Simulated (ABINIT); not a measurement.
# WN2 (P-6m2): G0W0 in ABINIT against the wavefunction cutoff in GW, part 2 of 2

How does the gap of WN2 (P-6m2) converge in the wavefunction cutoff in GW?

ABINIT 10.8.3; LDA and many-body steps on it, plane waves. Known limits of the many-body steps: not at the basis limit; no spin-orbit coupling; coarse k mesh.

So far. Step 2 (Screening, 3×3×4 mesh, 23 bands, screening to 106.1 eV): Local fields lower ε∞ by 7 %. On a Γ-centred mesh this coarse the value itself is usually too large, while a short band sum pulls it down. Step 5 (18 Ha): The gap on the mesh goes from 1.26 eV to 1.80 eV, a correction of +0.54 eV.

### Step 6. Screening, 3×3×4 mesh, 23 bands, screening to 106.1 eV

This step: RPA screening on LDA, plane waves, norm-conserving pseudopotentials.

run.abi

```
acell 3*1.0 Angstrom
rprim 
  2.916411721865 -0.000000000017 0.000000000000
  -1.458205860918 2.525686639039 0.000000000000
  0.000000000000 0.000000000000 3.901108730000
ntypat 2
znucl 74 7
natom 3
typat 1 2 2
xred 
  0.666666666667 0.333333333333 0.500000000000
  0.000000000000 -0.000000000000 0.818249040000
  0.000000000000 -0.000000000000 0.181750960000
pp_dirpath "pseudos"
pseudos "W.upf, N.upf"
ecut 36
ngkpt 3 3 4
nshiftk 1
shiftk 0 0 0
kptopt 1
chksymbreak 0
istwfk *1
occopt 1
irdwfk 1
optdriver 3
nband 23
ecuteps 3.9
inclvkb 2
awtr 1
symchi 1
ecutwfn 27
indata_prefix "in"
outdata_prefix "out"
tmpdata_prefix "tmp"
```

Run with:

```bash
OMP_NUM_THREADS=1 mpirun -n 4 abinit run.abi > log
```

The log of the run:

```text
.Version 10.8.3 of ABINIT. v10.8.2 released Aug 2026.

 Symmetries : space group P-6 m 2 (#187); Bravais hP (primitive hexag.)
[... echo of the input left out ...]
== DATASET  1 ==================================================================
-   mpi_nproc: 4, omp_nthreads: 1 (-1 if OMP is not activated)

--- !DatasetInfo
iteration_state: {dtset: 1, }
dimensions: {natom: 3, nkpt: 9, mband: 23, nsppol: 1, nspinor: 1, nspden: 1, mpw: 1326, }
cutoff_energies: {ecut:  27.0, pawecutdg:  -1.0, }
[...]
--------------------------------------------------------------------------------
[... chi0 elements left out ...]
 For q-point:  0.000010 0.000020 0.000030
  dielectric constant =  17.0619
  dielectric constant without local fields =  18.3862

  Average fulfillment of the sum rule on Im[epsilon] for q-point    1 :     25.88  [%]
[... wings left out ...]
  q-point number  2        q = ( 0.333333, 0.000000, 0.000000) [r.l.u.]
--------------------------------------------------------------------------------
[... chi0 elements left out ...]
  Average fulfillment of the sum rule on Im[epsilon] for q-point    2 :     43.52  [%]

 [... 7 further q-points ...]
```

It took 3 s on 4 MPI ranks of Arm Neoverse V1, shared host; peak memory 0.24 GiB; 12 s of CPU time.

This step gave:

* ε∞ with local fields, on this mesh, along the program's q direction: 17.06
* the same without local fields: 18.39
* plasma frequency: 33.94 eV
* plane waves in the screening matrix: 73

### Step 7. 27 Ha

This step: G0W0 on LDA, plane waves, norm-conserving pseudopotentials.

run.abi, as its differences from that of step 6:

```diff
@@ -24,8 +24,19 @@
 irdwfk 1
-optdriver 3
+optdriver 4
 nband 23
+gwcalctyp 0
+ecutsigx 27
+symsigma 1
+nkptgw 3
+kptgw 
+  0.3333333333 0.3333333333 0.5000000000
+  0.3333333333 0.3333333333 0.0000000000
+  0.0000000000 0.0000000000 0.0000000000
+bdgw 
+  11 14
+  11 14
+  10 14
 ecuteps 3.9
-inclvkb 2
-awtr 1
-symchi 1
+irdscr 1
+ppmodel 1
 ecutwfn 27
```

The log of the run:

```text
.Version 10.8.3 of ABINIT. v10.8.2 released Aug 2026.

 Symmetries : space group P-6 m 2 (#187); Bravais hP (primitive hexag.)
[... echo of the input left out ...]
== DATASET  1 ==================================================================
-   mpi_nproc: 4, omp_nthreads: 1 (-1 if OMP is not activated)

--- !DatasetInfo
iteration_state: {dtset: 1, }
dimensions: {natom: 3, nkpt: 9, mband: 23, nsppol: 1, nspinor: 1, nspden: 1, mpw: 1326, }
cutoff_energies: {ecut:  27.0, pawecutdg:  -1.0, }
[...]
Band     E0 <VxcDFT>   SigX SigC(E0)      Z dSigC/dE  Sig(E)    E-E0       E
[...]
13  15.556 -17.598 -12.715  -2.436   0.814  -0.228 -15.604   1.993  17.550
       14  15.556 -17.598 -12.715  -2.436   0.814  -0.228 -15.604   1.993  17.550

== END DATASET(S) ==============================================================
================================================================================

 -outvars: echo values of variables after computation  --------
           etotal      0.0000000000E+00
            nband          23
             nkpt           9
          spgroup         187
 [... the other variables as echoed above ...]

 Calculation completed.
```

The job ended after 2.7 s (4 MPI ranks; peak memory 0.09 GiB).

This step gave:

```
G0W0 gap on the points computed              : 1.806 eV
starting gap on the mesh                     : 1.260 eV
k of the valence top                         : 0.3333, 0.3333, 0.5
k of the conduction bottom                   : 0.3333, 0.3333, 0
least direct G0W0 gap on the computed points : 2.048 eV
```

Against the run before, the gap moves by +0.006 eV.

### Step 8. Screening, 3×3×4 mesh, 23 bands, screening to 106.1 eV

This step: RPA screening on LDA, plane waves, norm-conserving pseudopotentials.

run.abi, as its differences from that of step 7:

```diff
@@ -24,20 +24,8 @@
 irdwfk 1
-optdriver 4
+optdriver 3
 nband 23
-gwcalctyp 0
-ecutsigx 27
-symsigma 1
-nkptgw 3
-kptgw 
-  0.3333333333 0.3333333333 0.5000000000
-  0.3333333333 0.3333333333 0.0000000000
-  0.0000000000 0.0000000000 0.0000000000
-bdgw 
-  11 14
-  11 14
-  10 14
 ecuteps 3.9
-irdscr 1
-ppmodel 1
-ecutwfn 27
+inclvkb 2
+awtr 1
+symchi 1
 indata_prefix "in"
```

The log of the run:

```text
.Version 10.8.3 of ABINIT. v10.8.2 released Aug 2026.

 Symmetries : space group P-6 m 2 (#187); Bravais hP (primitive hexag.)
[... echo of the input left out ...]
== DATASET  1 ==================================================================
-   mpi_nproc: 4, omp_nthreads: 1 (-1 if OMP is not activated)

--- !DatasetInfo
iteration_state: {dtset: 1, }
dimensions: {natom: 3, nkpt: 9, mband: 23, nsppol: 1, nspinor: 1, nspden: 1, mpw: 2041, }
cutoff_energies: {ecut:  36.0, pawecutdg:  -1.0, }
[...]
--------------------------------------------------------------------------------
[... chi0 elements left out ...]
 For q-point:  0.000010 0.000020 0.000030
  dielectric constant =  17.0825
  dielectric constant without local fields =  18.4097

  Average fulfillment of the sum rule on Im[epsilon] for q-point    1 :     25.88  [%]
[... wings left out ...]
  q-point number  2        q = ( 0.333333, 0.000000, 0.000000) [r.l.u.]
--------------------------------------------------------------------------------
[... chi0 elements left out ...]
  Average fulfillment of the sum rule on Im[epsilon] for q-point    2 :     43.52  [%]

 [... 7 further q-points ...]
```

Run time: 3.6 s. Hardware: 4 MPI ranks; peak memory 0.37 GiB.

This step gave:

| Item | Value |
| --- | --- |
| ε∞ with local fields, on this mesh, along the program's q direction | 17.08 |
| the same without local fields | 18.41 |
| plasma frequency | 33.94 eV |
| plane waves in the screening matrix | 73 |

### Step 9. 36 Ha

This step: G0W0 on LDA, plane waves, norm-conserving pseudopotentials.

run.abi, as its differences from that of step 8:

```diff
@@ -24,8 +24,19 @@
 irdwfk 1
-optdriver 3
+optdriver 4
 nband 23
+gwcalctyp 0
+ecutsigx 36
+symsigma 1
+nkptgw 3
+kptgw 
+  0.3333333333 0.3333333333 0.5000000000
+  0.3333333333 0.3333333333 0.0000000000
+  0.0000000000 0.0000000000 0.0000000000
+bdgw 
+  11 14
+  11 14
+  10 14
 ecuteps 3.9
-inclvkb 2
-awtr 1
-symchi 1
+irdscr 1
+ppmodel 1
 indata_prefix "in"
```

The log of the run:

```text
.Version 10.8.3 of ABINIT. v10.8.2 released Aug 2026.

 Symmetries : space group P-6 m 2 (#187); Bravais hP (primitive hexag.)
[... echo of the input left out ...]
== DATASET  1 ==================================================================
-   mpi_nproc: 4, omp_nthreads: 1 (-1 if OMP is not activated)

--- !DatasetInfo
iteration_state: {dtset: 1, }
dimensions: {natom: 3, nkpt: 9, mband: 23, nsppol: 1, nspinor: 1, nspden: 1, mpw: 2041, }
cutoff_energies: {ecut:  36.0, pawecutdg:  -1.0, }
[...]
Band     E0 <VxcDFT>   SigX SigC(E0)      Z dSigC/dE  Sig(E)    E-E0       E
[...]
13  15.556 -17.597 -12.717  -2.436   0.814  -0.228 -15.606   1.990  17.547
       14  15.556 -17.597 -12.717  -2.436   0.814  -0.228 -15.606   1.990  17.547

== END DATASET(S) ==============================================================
================================================================================

 -outvars: echo values of variables after computation  --------
           etotal      0.0000000000E+00
            nband          23
             nkpt           9
          spgroup         187
 [... the other variables as echoed above ...]

 Calculation completed.
```

It took 2.9 s on 4 MPI ranks; peak memory 0.09 GiB.

This step gave:

- G0W0 gap on the points computed: 1.808 eV
- starting gap on the mesh: 1.260 eV
- k of the valence top: 0.3333, 0.3333, 0.5
- k of the conduction bottom: 0.3333, 0.3333, 0
- least direct G0W0 gap on the computed points: 2.052 eV

Against the run before, the gap moves by +0.002 eV.

### Step 10. The runs together

Times are wall times on 4 MPI ranks of Arm Neoverse V1, shared host, good to a factor of about two. A run's time includes the screening step that it read.

```tsv
run	mesh	bands	screening cutoff (eV)	DFT gap (eV)	gap on the mesh (eV)	direct (eV)	ε∞ used	time
10.8 Ha	3×3×4	23	106.1	1.260	1.794	2.008	17.18	5 s
18 Ha	3×3×4	23	106.1	1.260	1.800	2.037	17.10	5.4 s
27 Ha	3×3×4	23	106.1	1.260	1.806	2.048	17.06	5.7 s
36 Ha	3×3×4	23	106.1	1.260	1.808	2.052	17.08	6.5 s
```

### Step 11. Summary of results

| Property | Result |
| --- | --- |
| 10.8 Ha | 1.794 eV |
| 18 Ha | 1.800 eV |
| 27 Ha | 1.806 eV |
| 36 Ha | 1.808 eV |
| known limits | not at the basis limit; no spin-orbit coupling; coarse k mesh |

The setting moved: wavefunction cutoff in GW. From 10.8 Ha to 36 Ha the gap moves by +0.01 eV. It holds to 0.03 eV from 10.8 Ha on. Bands and screening cutoff are coupled, so a series along one setting does not show full convergence. The exchange cutoff follows the wavefunction cutoff here. Bands and cutoff are finite, so the gap is not at the basis limit. The miss can reach some tenths of an eV and take either sign; the mesh is an error of its own. In the G0W0 runs levels were corrected at 3 k points alone, so a gap called «on the mesh» is the least over those, and an edge elsewhere would be missed. The 3×3×4 mesh is coarse for this cell, which bears on the long-range parts of exchange and screening. The many-body steps are scalar-relativistic: spin-orbit coupling is not in them.

[Paths, hosts, dates, memory and timing lines, banners, echoed tables and standing remarks are left out of the program output.]

[Logs are printed without paths, hosts, clocks, repeated set-up lines and the standing remarks that a program may print on its own settings, such as how far it seeks lower states.]

[Runs of the session that timed out or met a known fault of the program may be left out.]

[Hosts, paths, dates, database ids (printed as entryN), source tags and the programs' standing remarks are cut or masked in the printed files.]

[G0W0 gaps are taken among the corrected bands and points alone; a level outside them can change the order at an edge.]

[Where the unnamed code stands beside ABINIT at settings called matched, ABINIT's density can come from a denser mesh and the files from another edition; pairs whose starting gaps differed by over 0.03 eV were left out, so agreement reads better than it is.]
